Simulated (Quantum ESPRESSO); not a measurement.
# Near-edge structure at the Be K edge of Be (Beryllium, P6_3/mmc), part 3 of 4

What does one-electron theory with a core hole give for the Be K edge of Be (Beryllium, P6_3/mmc)?

Quantum ESPRESSO 7.5; X-ray absorption near-edge structure, plane-wave PAW LDA, one-electron final states by a Lanczos continued fraction.

So far. Step 8 (Spectrum with XCH, Be atom 1): Main maxima below 24 eV (height): 0.9 eV (0.97), 2.1 eV (0.92), 4.8 eV (1.33), 7.8 eV (1.35), 8.6 eV (1.34) and 12.3 eV (1.90).  Step 8 (Spectrum with XCH, Be atom 1): The total-energy difference is 114.59 eV. One term is added: -4.44 eV, since the hole is spin-paired here and a spin-polarised one costs that much less in the free atom (computed apart). The photon energy is then 110.16 eV. The tabulated edge of the element is 111.5 eV.

## 9. Another broadening

The final state's lifetime shortens with energy, so measured features broaden above the edge; the saved Lanczos coefficients are redrawn with a width that grows.

xspectra_plot.in

```
&input_xspectra
   calculation='xanes_dipole', edge='K'
   prefix='x', outdir='tmp', xiabs=1, xe0=8.3853
   xonly_plot=.true., x_save_file='xanes.sav'
   xniter=3000, xcheck_conv=20, xerror=0.005
   xcoordcrys=.false., xepsilon(1)=1, xepsilon(2)=0, xepsilon(3)=0
/
&plot
   xnepoint=413, xemin=-10, xemax=45, terminator=.true., cut_occ_states=.true.
   gamma_mode='variable', gamma_energy(1)=4, gamma_energy(2)=25, gamma_value(1)=0.3, gamma_value(2)=2.5
/
&pseudos
   filecore='../Be.wfc'
/
&cut_occ
   cut_desmooth=0.1, cut_stepl=0.05, cut_stepu=0.05, cut_ierror=1e-5
/
7 7 7 0 0 0
```

The run is started by

```
$ OMP_NUM_THREADS=1 xspectra.x -in xspectra_plot.in > xspectra_plot.out
```

What it wrote:

```text
     [... banner and references ...]
Reading input_file
     -------------------------------------------------------------------------

     calculation: xanes_dipole

     xonly_plot: TRUE
        => only the spectrum plot

     main plot parameters:
        cut_occ_states: TRUE
        gamma_mode:  variable
        -> first, constant up to point ( 4.00, 0.30) [eV]
        -> then, linear up to point (25.00, 2.50) [eV]
        -> finally, constant up to xemax
        xemin [eV]: -10.00
        xemax [eV]:  45.00
        xnepoint:  413
[...]
xemin [eV]: -10.00
        xemax [eV]:  45.00
        xnepoint:  413
        energy-dependent broadening parameter:
         -> first, constant up to point ( 4.00, 0.30) [eV]
         -> then, linear up to point (25.00, 2.50) [eV]
         -> finally, constant up to xemax
        Core level energy [eV]:  -111.5
         (from electron binding energy of neutral atoms in X-ray data booklet)

     Cross-section successfully written in xanes.dat

     -------------------------------------------------------------------------
                                END JOB XSpectra
     -------------------------------------------------------------------------
[key lines of the parts left out:]
Fermi level [eV]:   8.7391
```

Run time: 13 s. Hardware: 1 MPI rank of Intel Xeon Platinum 8488C (Sapphire Rapids), shared host; peak memory 0.05 GiB.

With a Lorentzian half width 0.3 eV up to 4 eV, rising linearly to 2.5 eV at 25 eV, the maxima are 0.9 eV (1.04), 2.1 eV (0.95), 3.2 eV (1.05), 4.8 eV (1.35), 7.9 eV (1.29) and 12.3 eV (1.42).

## 10. Another broadening

The saved Lanczos coefficients are redrawn with another constant width, to see how the features depend on it.

xspectra_plot.in: that of step 9 with these lines changed.

```diff
@@ -9,3 +9,3 @@
    xnepoint=413, xemin=-10, xemax=45, terminator=.true., cut_occ_states=.true.
-   gamma_mode='variable', gamma_energy(1)=4, gamma_energy(2)=25, gamma_value(1)=0.3, gamma_value(2)=2.5
+   xgamma=0.15
 /
```

What it wrote:

```text
     [... banner and references ...]
Reading input_file
     -------------------------------------------------------------------------

     calculation: xanes_dipole

     xonly_plot: TRUE
        => only the spectrum plot

     main plot parameters:
        cut_occ_states: TRUE
        gamma_mode:  constant
        -> using xgamma [eV]:  0.15
        xemin [eV]: -10.00
        xemax [eV]:  45.00
        xnepoint:  413
        xe0 [eV]:   8.385300 (energy zero read in input file)

     WARNING: variable ef_r is obsolete

[...]
Using the following parameters:
        xe0 [eV]:    8.3853
        the occupied states are elimintate from the spectrum
        xemin [eV]: -10.00
        xemax [eV]:  45.00
        xnepoint:  413
        constant broadening parameter [eV]:    0.150
        Core level energy [eV]:  -111.5
         (from electron binding energy of neutral atoms in X-ray data booklet)

     Cross-section successfully written in xanes.dat

     -------------------------------------------------------------------------
                                END JOB XSpectra
     -------------------------------------------------------------------------
[key lines of the parts left out:]
Fermi level [eV]:   8.7391
```

The job ended after 13 s (1 MPI rank; peak memory 0.05 GiB).

With a Lorentzian half width 0.15 eV, the maxima are 1.1 eV (1.19), 4.8 eV (1.50), 5.5 eV (1.33), 7.8 eV (1.45), 8.6 eV (1.43), 9.5 eV (1.41) and 12.3 eV (2.38).

## 11. Spectrum with XCH, other settings, Be atom 1

This attempt departs from the first core-hole run: cut_occ_states from yes to no.

xspectra.in

```
&input_xspectra
   calculation='xanes_dipole', edge='K'
   prefix='x', outdir='tmp', xiabs=1, xe0=8.3853
   xonly_plot=.false., x_save_file='xanes.sav'
   xniter=3000, xcheck_conv=20, xerror=0.005
   xcoordcrys=.false., xepsilon(1)=1, xepsilon(2)=0, xepsilon(3)=0
/
&plot
   xnepoint=413, xemin=-10, xemax=45, terminator=.true., cut_occ_states=.false.
   xgamma=0.4
/
&pseudos
   filecore='../Be.wfc'
/
&cut_occ
   cut_desmooth=0.1, cut_stepl=0.05, cut_stepu=0.05, cut_ierror=1e-5
/
5 5 5 0 0 0
```

The run is started by

```
$ OMP_NUM_THREADS=1 mpirun --oversubscribe --bind-to none -np 4 xspectra.x -nk 4 -in xspectra.in > xspectra.out
```

What it wrote:

```text
     [... banner and references ...]
Reading input_file

     calculation: xanes_dipole

     xepsilon  [cartesian coordinates]:   1.000000   0.000000   0.000000

     xonly_plot: FALSE
        => complete calculation: Lanczos + spectrum plot

     filecore (core-wavefunction file): ../Be.wfc

     main plot parameters:
        cut_occ_states: FALSE
        gamma_mode:  constant
        -> using xgamma [eV]:  0.40
        xemin [eV]: -10.00
        xemax [eV]:  45.00
        xnepoint:  413
        xe0 [eV]:   8.385300 (energy zero read in input file)

[...]
x_save_file name:
     ->  xanes.sav
     x_save_file version:  2

     ... End STEP 1 ...

     ... Begin STEP 2 ...

     The spectrum is calculated using the following parameters:
        xe0 [eV]:    8.3853
        the occupied states are NOT eliminated from the spectrum
        xemin [eV]: -10.00
        xemax [eV]:  45.00
        xnepoint:  413
        constant broadening parameter [eV]:    0.400
        Core level energy [eV]:  -111.5
         (from electron binding energy of neutral atoms in X-ray data booklet)

     Cross-section successfully written in xanes.dat

     ... End STEP 2 ...

                                END JOB XSpectra
```

The job ended after 2.1 min (4 MPI ranks; peak memory 0.08 GiB; 8.5 min of CPU time).

The run finished. A setting was moved off its sound value on purpose, so it serves as a test and not as the result.

The fault put into the input: transitions to filled states aren't cut.

This run also has another mesh (5×5×5 against 7×7×7), so the 8 % r.m.s. difference can't be laid on the changed setting alone. The highest intensity below 16 eV goes from 12.3 eV (1.90) to 12.4 eV (1.94).

```csv
E (eV),first run,this run
-2.0,0.06,0.55
-0.5,0.19,0.50
1.0,0.97,1.02
2.5,0.88,0.95
4.0,1.03,1.00
5.5,1.28,1.25
7.0,1.24,1.28
8.5,1.34,1.34
10.0,1.23,1.30
11.5,1.38,1.37
13.0,1.64,1.56
14.5,0.90,0.88
16.0,0.50,0.48
17.5,0.39,0.39
19.0,0.25,0.23
20.5,0.40,0.40
22.0,0.55,0.55
23.5,0.37,0.37
25.0,0.37,0.37
26.5,0.48,0.48
28.0,0.56,0.56
29.5,0.55,0.52
31.0,0.58,0.58
```

## 12. Supercell with FCH, Be atom 1

The holes are 5.3 Å apart. The excited electron is left out and a uniform background balances the charge.

Changed against the first core-hole run: core hole to FCH.

scf.in

```
&control
   calculation='scf', prefix='x', pseudo_dir='../pp', outdir='tmp', tprnfor=.true.
/
&system
   ibrav=0, nat=16, ntyp=2, nbnd=20
   ecutwfc=40, ecutrho=220
   occupations='smearing', smearing='mv', degauss=0.015
   tot_charge=1
/
&electrons
   conv_thr=1.6e-07, electron_maxstep=120
   mixing_beta=0.5
/
ATOMIC_SPECIES
Be0 1.0 Be.lda-n-kjpaw-1sch.UPF
Be 1.0 Be.lda-n-kjpaw.UPF
CELL_PARAMETERS angstrom
  0.00000000 -3.95825571 -3.58420000
  0.00000000 3.95825571 -3.58420000
  4.57060000 0.00000000 3.58420000
ATOMIC_POSITIONS crystal
Be0  0.66666667 0.83333333 0.25000000
Be   0.16666667 0.33333333 0.25000000
Be   0.91666667 0.08333333 0.75000000
Be   0.54166667 0.20833333 0.50000000
Be   0.29166667 0.95833333 0.00000000
Be   0.41666667 0.58333333 0.75000000
Be   0.04166667 0.70833333 0.50000000
Be   0.79166667 0.45833333 0.00000000
Be   0.70833333 0.04166667 0.00000000
Be   0.20833333 0.54166667 0.00000000
Be   0.95833333 0.29166667 0.50000000
Be   0.58333333 0.41666667 0.25000000
Be   0.33333333 0.16666667 0.75000000
Be   0.45833333 0.79166667 0.50000000
Be   0.08333333 0.91666667 0.25000000
Be   0.83333333 0.66666667 0.75000000
K_POINTS automatic
6 6 6 0 0 0
```

The run is started by

```
$ OMP_NUM_THREADS=1 mpirun --oversubscribe --bind-to none -np 4 pw.x -nk 4 -in scf.in > scf.out
```

What it wrote:

```text
     [... banner and references ...]
[banner, memory and clock lines left out]
using ibrav=0 with symmetry is DISCOURAGED, use correct ibrav instead

     G-vector sticks info

     bravais-lattice index     =            0
     lattice parameter (alat)  =      10.0909  a.u.
     unit-cell volume          =     875.1770 (a.u.)^3
     number of atoms/cell      =           16
     number of atomic types    =            2
     number of electrons       =        32.00
     number of Kohn-Sham states=           20
     kinetic-energy cutoff     =      40.0000  Ry
     charge density cutoff     =     220.0000  Ry
     scf convergence threshold =      1.6E-07
     mixing beta               =       0.5000
     number of iterations used =            8  plain     mixing
     Exchange-correlation= SLA  PZ   NOGX NOGC
                           (   1   1   0   0   0   0   0)

     celldm(1)=  10.090904  celldm(2)=   0.000000  celldm(3)=   0.000000
     celldm(4)=   0.000000  celldm(5)=   0.000000  celldm(6)=   0.000000

     crystal axes: (cart. coord. in units of alat)
               a(1) = (   0.000000  -0.741264  -0.671214 )
               a(2) = (   0.000000   0.741264  -0.671214 )
               a(3) = (   0.855937   0.000000   0.671214 )

     reciprocal axes: (cart. coord. in units 2 pi/alat)
               b(1) = (  0.584155 -0.674524 -0.744919 )
               b(2) = (  0.584155  0.674524 -0.744919 )
               b(3) = (  1.168310  0.000000  0.000000 )

     PseudoPot. #1 for Be:     Pseudo is Projector augmented-wave + core cor, Zval =  3.0

     PseudoPot. #2 for Be:     Pseudo is Projector augmented-wave + core cor, Zval =  2.0

[...]
Davidson diagonalization with overlap
     ethr =  2.11E-09,  avg # of iterations =  2.8

     total energy              =    -104.52997584 Ry
     estimated scf accuracy    <       0.00000053 Ry

     iteration # 11     ecut=    40.00 Ry     beta= 0.50
     Davidson diagonalization with overlap
     ethr =  1.66E-09,  avg # of iterations =  2.1

     End of self-consistent calculation

          k = 0.0000 0.0000 0.0000 (  3711 PWs)   bands (ev):

    -3.4674   0.9438   1.4401   1.4868   1.5292   1.9886   1.9931   1.9965
     2.0364   2.0648   2.0732   2.8298   3.3812   4.6040   8.1850   8.5222
     8.8199   9.2870   9.6471   9.6679

     [... bands of 45 further k-points ...]

     the Fermi energy is     7.6369 ev

!    total energy              =    -104.52997587 Ry
     total all-electron energy =      -459.510960 Ry
     estimated scf accuracy    <       0.00000006 Ry
     smearing contrib. (-TS)   =       0.00002571 Ry
     internal energy E=F+TS    =    -104.53000159 Ry

     The total energy is F=E-TS. E is the sum of the following terms:
     one-electron contribution =      32.12298933 Ry
     hartree contribution      =       0.37741005 Ry
     xc contribution           =     -25.93600301 Ry
     ewald contribution        =     -52.02693702 Ry
     one-center paw contrib.   =     -59.06746094 Ry

     convergence has been achieved in  11 iterations

     Forces acting on atoms (cartesian axes, Ry/au):

     atom    1 type  1   force =     0.00000000   -0.00060104   -0.00000000
     atom    2 type  2   force =    -0.00000000    0.00005845    0.00000000
     atom    3 type  2   force =    -0.01118361   -0.00551712   -0.00000000
[...]
atom   15 type  2   force =    -0.00000000    0.01374706    0.01301805
     atom   16 type  2   force =    -0.00000000   -0.01064277   -0.00000000

     Total force =     0.045123     Total SCF correction =     0.000060

     XML data file, charge density, pseudopotentials, collected wavefunctions
```

Elapsed: 29 s, on 4 MPI ranks; peak memory 0.1 GiB.

Energy with the hole: -6251.965 eV, cores included.

## 13. Spectrum with FCH, Be atom 1

Changed against the first core-hole run: core hole to FCH.

xspectra.in

```
&input_xspectra
   calculation='xanes_dipole', edge='K'
   prefix='x', outdir='tmp', xiabs=1, xe0=7.6369
   xonly_plot=.false., x_save_file='xanes.sav'
   xniter=3000, xcheck_conv=20, xerror=0.005
   xcoordcrys=.false., xepsilon(1)=1, xepsilon(2)=0, xepsilon(3)=0
/
&plot
   xnepoint=413, xemin=-10, xemax=45, terminator=.true., cut_occ_states=.true.
   xgamma=0.4
/
&pseudos
   filecore='../Be.wfc'
/
&cut_occ
   cut_desmooth=0.1, cut_stepl=0.05, cut_stepu=0.05, cut_ierror=1e-5
/
7 7 7 0 0 0
```

The run is started by

```
$ OMP_NUM_THREADS=1 mpirun --oversubscribe --bind-to none -np 4 xspectra.x -nk 4 -in xspectra.in > xspectra.out
```

What it wrote:

```text
     [... banner and references ...]
Reading input_file

     calculation: xanes_dipole

     xepsilon  [cartesian coordinates]:   1.000000   0.000000   0.000000

     xonly_plot: FALSE
        => complete calculation: Lanczos + spectrum plot

     filecore (core-wavefunction file): ../Be.wfc

     main plot parameters:
        cut_occ_states: TRUE
        gamma_mode:  constant
        -> using xgamma [eV]:  0.40
        xemin [eV]: -10.00
        xemax [eV]:  45.00
        xnepoint:  413
        xe0 [eV]:   7.636900 (energy zero read in input file)

[...]
Results of STEP 1 successfully written in x_save_file
     x_save_file name:
     ->  xanes.sav
     x_save_file version:  2

     ... End STEP 1 ...

     ... Begin STEP 2 ...

     The spectrum is calculated using the following parameters:
        xe0 [eV]:    7.6369
        the occupied states are elimintate from the spectrum
        xemin [eV]: -10.00
        xemax [eV]:  45.00
        xnepoint:  413
        constant broadening parameter [eV]:    0.400
        Core level energy [eV]:  -111.5
         (from electron binding energy of neutral atoms in X-ray data booklet)

     Cross-section successfully written in xanes.dat

     ... End STEP 2 ...

                                END JOB XSpectra
```

Run time: 6 min. Hardware: 4 MPI ranks; peak memory 0.1 GiB; 24 min of CPU time.

```csv
E (eV),first run,this run
-2.0,0.06,0.05
-1.0,0.11,0.08
0.0,0.48,0.28
1.0,0.97,0.70
2.0,0.92,0.97
3.0,0.98,0.93
4.0,1.03,1.02
5.0,1.33,1.09
6.0,1.25,1.29
7.0,1.24,1.22
8.0,1.33,1.26
9.0,1.32,1.31
10.0,1.23,1.31
11.0,1.26,1.21
12.0,1.71,1.28
13.0,1.64,1.81
14.0,1.14,1.52
15.0,0.71,1.02
16.0,0.50,0.64
17.0,0.49,0.47
18.0,0.28,0.46
19.0,0.25,0.26
20.0,0.34,0.25
21.0,0.50,0.36
22.0,0.55,0.53
23.0,0.44,0.52
24.0,0.35,0.40
25.0,0.37,0.35
26.0,0.46,0.38
27.0,0.56,0.46
28.0,0.56,0.57
29.0,0.57,0.55
30.0,0.53,0.56
31.0,0.58,0.53
32.0,0.47,0.56
```

The scaled spectrum changes by 18 % r.m.s. A shift of +0.8 eV leaves 4 %. The highest intensity below 16 eV goes from 12.3 eV (1.90) to 13.2 eV (1.87).

The photon energy of the zero moves by -0.41 eV.

## 14. Cell without a hole, the energy reference

The cell and mesh change for the next run, so it gets a reference energy of its own.

scf.in

```
&control
   calculation='scf', prefix='x', pseudo_dir='../pp', outdir='tmp', tprnfor=.true.
/
&system
   ibrav=0, nat=2, ntyp=1, nbnd=6
   ecutwfc=40, ecutrho=220
   occupations='smearing', smearing='mv', degauss=0.015
/
&electrons
   conv_thr=2.0e-08, electron_maxstep=120
   mixing_beta=0.5
/
ATOMIC_SPECIES
Be 1.0 Be.lda-n-kjpaw.UPF
CELL_PARAMETERS angstrom
  2.28530000 0.00000000 0.00000000
  -1.14265000 1.97912786 0.00000000
  0.00000000 0.00000000 3.58420000
ATOMIC_POSITIONS crystal
Be   0.66666667 0.33333333 0.75000000
Be   0.33333333 0.66666667 0.25000000
K_POINTS automatic
12 12 7 0 0 0
```

The run is started by

```
$ OMP_NUM_THREADS=1 mpirun --oversubscribe --bind-to none -np 4 pw.x -nk 4 -in scf.in > scf.out
```

What it wrote:

```text
     [... banner and references ...]
[banner, memory and clock lines left out]
using ibrav=0 with symmetry is DISCOURAGED, use correct ibrav instead

     G-vector sticks info

     bravais-lattice index     =            0
     lattice parameter (alat)  =       4.3186  a.u.
     unit-cell volume          =     109.3971 (a.u.)^3
     number of atoms/cell      =            2
     number of atomic types    =            1
[...]
ewald contribution        =      -6.08533509 Ry
     one-center paw contrib.   =      -7.64274605 Ry

     convergence has been achieved in   5 iterations

     Forces acting on atoms (cartesian axes, Ry/au):

     atom    1 type  1   force =    -0.00000000   -0.00000000    0.00000000
     atom    2 type  1   force =     0.00000000    0.00000000    0.00000000

     Total force =     0.000000     Total SCF correction =     0.000000

     XML data file, charge density, pseudopotentials, collected wavefunctions
[key lines of the parts left out:]
!    total energy              =     -12.89861036 Ry
the Fermi energy is     8.0684 ev
```

It took 2 s on 4 MPI ranks; peak memory 0.05 GiB; 7.1 s of CPU time.

## 15. Cell with XCH, Be atom 1

A smaller cell brings the holes closer; here they are 2.3 Å apart.

Changed against the first core-hole run: supercell atoms from 16 to 2.

scf.in: that of step 14 with these lines changed.

```diff
@@ -4,3 +4,3 @@
 &system
-   ibrav=0, nat=2, ntyp=1, nbnd=6
+   ibrav=0, nat=2, ntyp=2, nbnd=7
    ecutwfc=40, ecutrho=220
@@ -13,2 +13,3 @@
 ATOMIC_SPECIES
+Be0 1.0 Be.lda-n-kjpaw-1sch.UPF
 Be 1.0 Be.lda-n-kjpaw.UPF
@@ -19,3 +20,3 @@
 ATOMIC_POSITIONS crystal
-Be   0.66666667 0.33333333 0.75000000
+Be0  0.66666667 0.33333333 0.75000000
 Be   0.33333333 0.66666667 0.25000000
```

What it wrote:

```text
     [... banner and references ...]
[banner, memory and clock lines left out]
using ibrav=0 with symmetry is DISCOURAGED, use correct ibrav instead

     G-vector sticks info

     bravais-lattice index     =            0
     lattice parameter (alat)  =       4.3186  a.u.
     unit-cell volume          =     109.3971 (a.u.)^3
     number of atoms/cell      =            2
     number of atomic types    =            2
[...]
ewald contribution        =      -9.66447642 Ry
     one-center paw contrib.   =      -5.59902092 Ry

     convergence has been achieved in   7 iterations

     Forces acting on atoms (cartesian axes, Ry/au):

     atom    1 type  1   force =    -0.00000000    0.00000000    0.00000000
     atom    2 type  2   force =     0.00000000   -0.00000000    0.00000000

     Total force =     0.000000     Total SCF correction =     0.000000

     XML data file, charge density, pseudopotentials, collected wavefunctions
[key lines of the parts left out:]
!    total energy              =     -13.63604477 Ry
the Fermi energy is     9.1602 ev
```

Elapsed: 2.4 s, on 4 MPI ranks; peak memory 0.05 GiB.

[end of part 3 of 4]

[Banner, clock and machine lines of the logs are left out without a mark of their own.]

[Logs are printed without paths, hosts, clocks, repeated set-up lines and the standing remarks that a program may print on its own settings, such as how far it seeks lower states.]

[Hosts, paths, dates, database ids (printed as entryN), source tags and the programs' standing remarks are cut or masked in the printed files.]

[Lists of maxima count a maximum above −3 eV only where it reaches 4 % of the highest in the window and stands out from its surroundings by 2 % of it (1.5 % where it reaches 55 %); shoulders and weaker maxima are passed over, and of the rest the first, up to two pre-edge ones and the few strongest are named.]
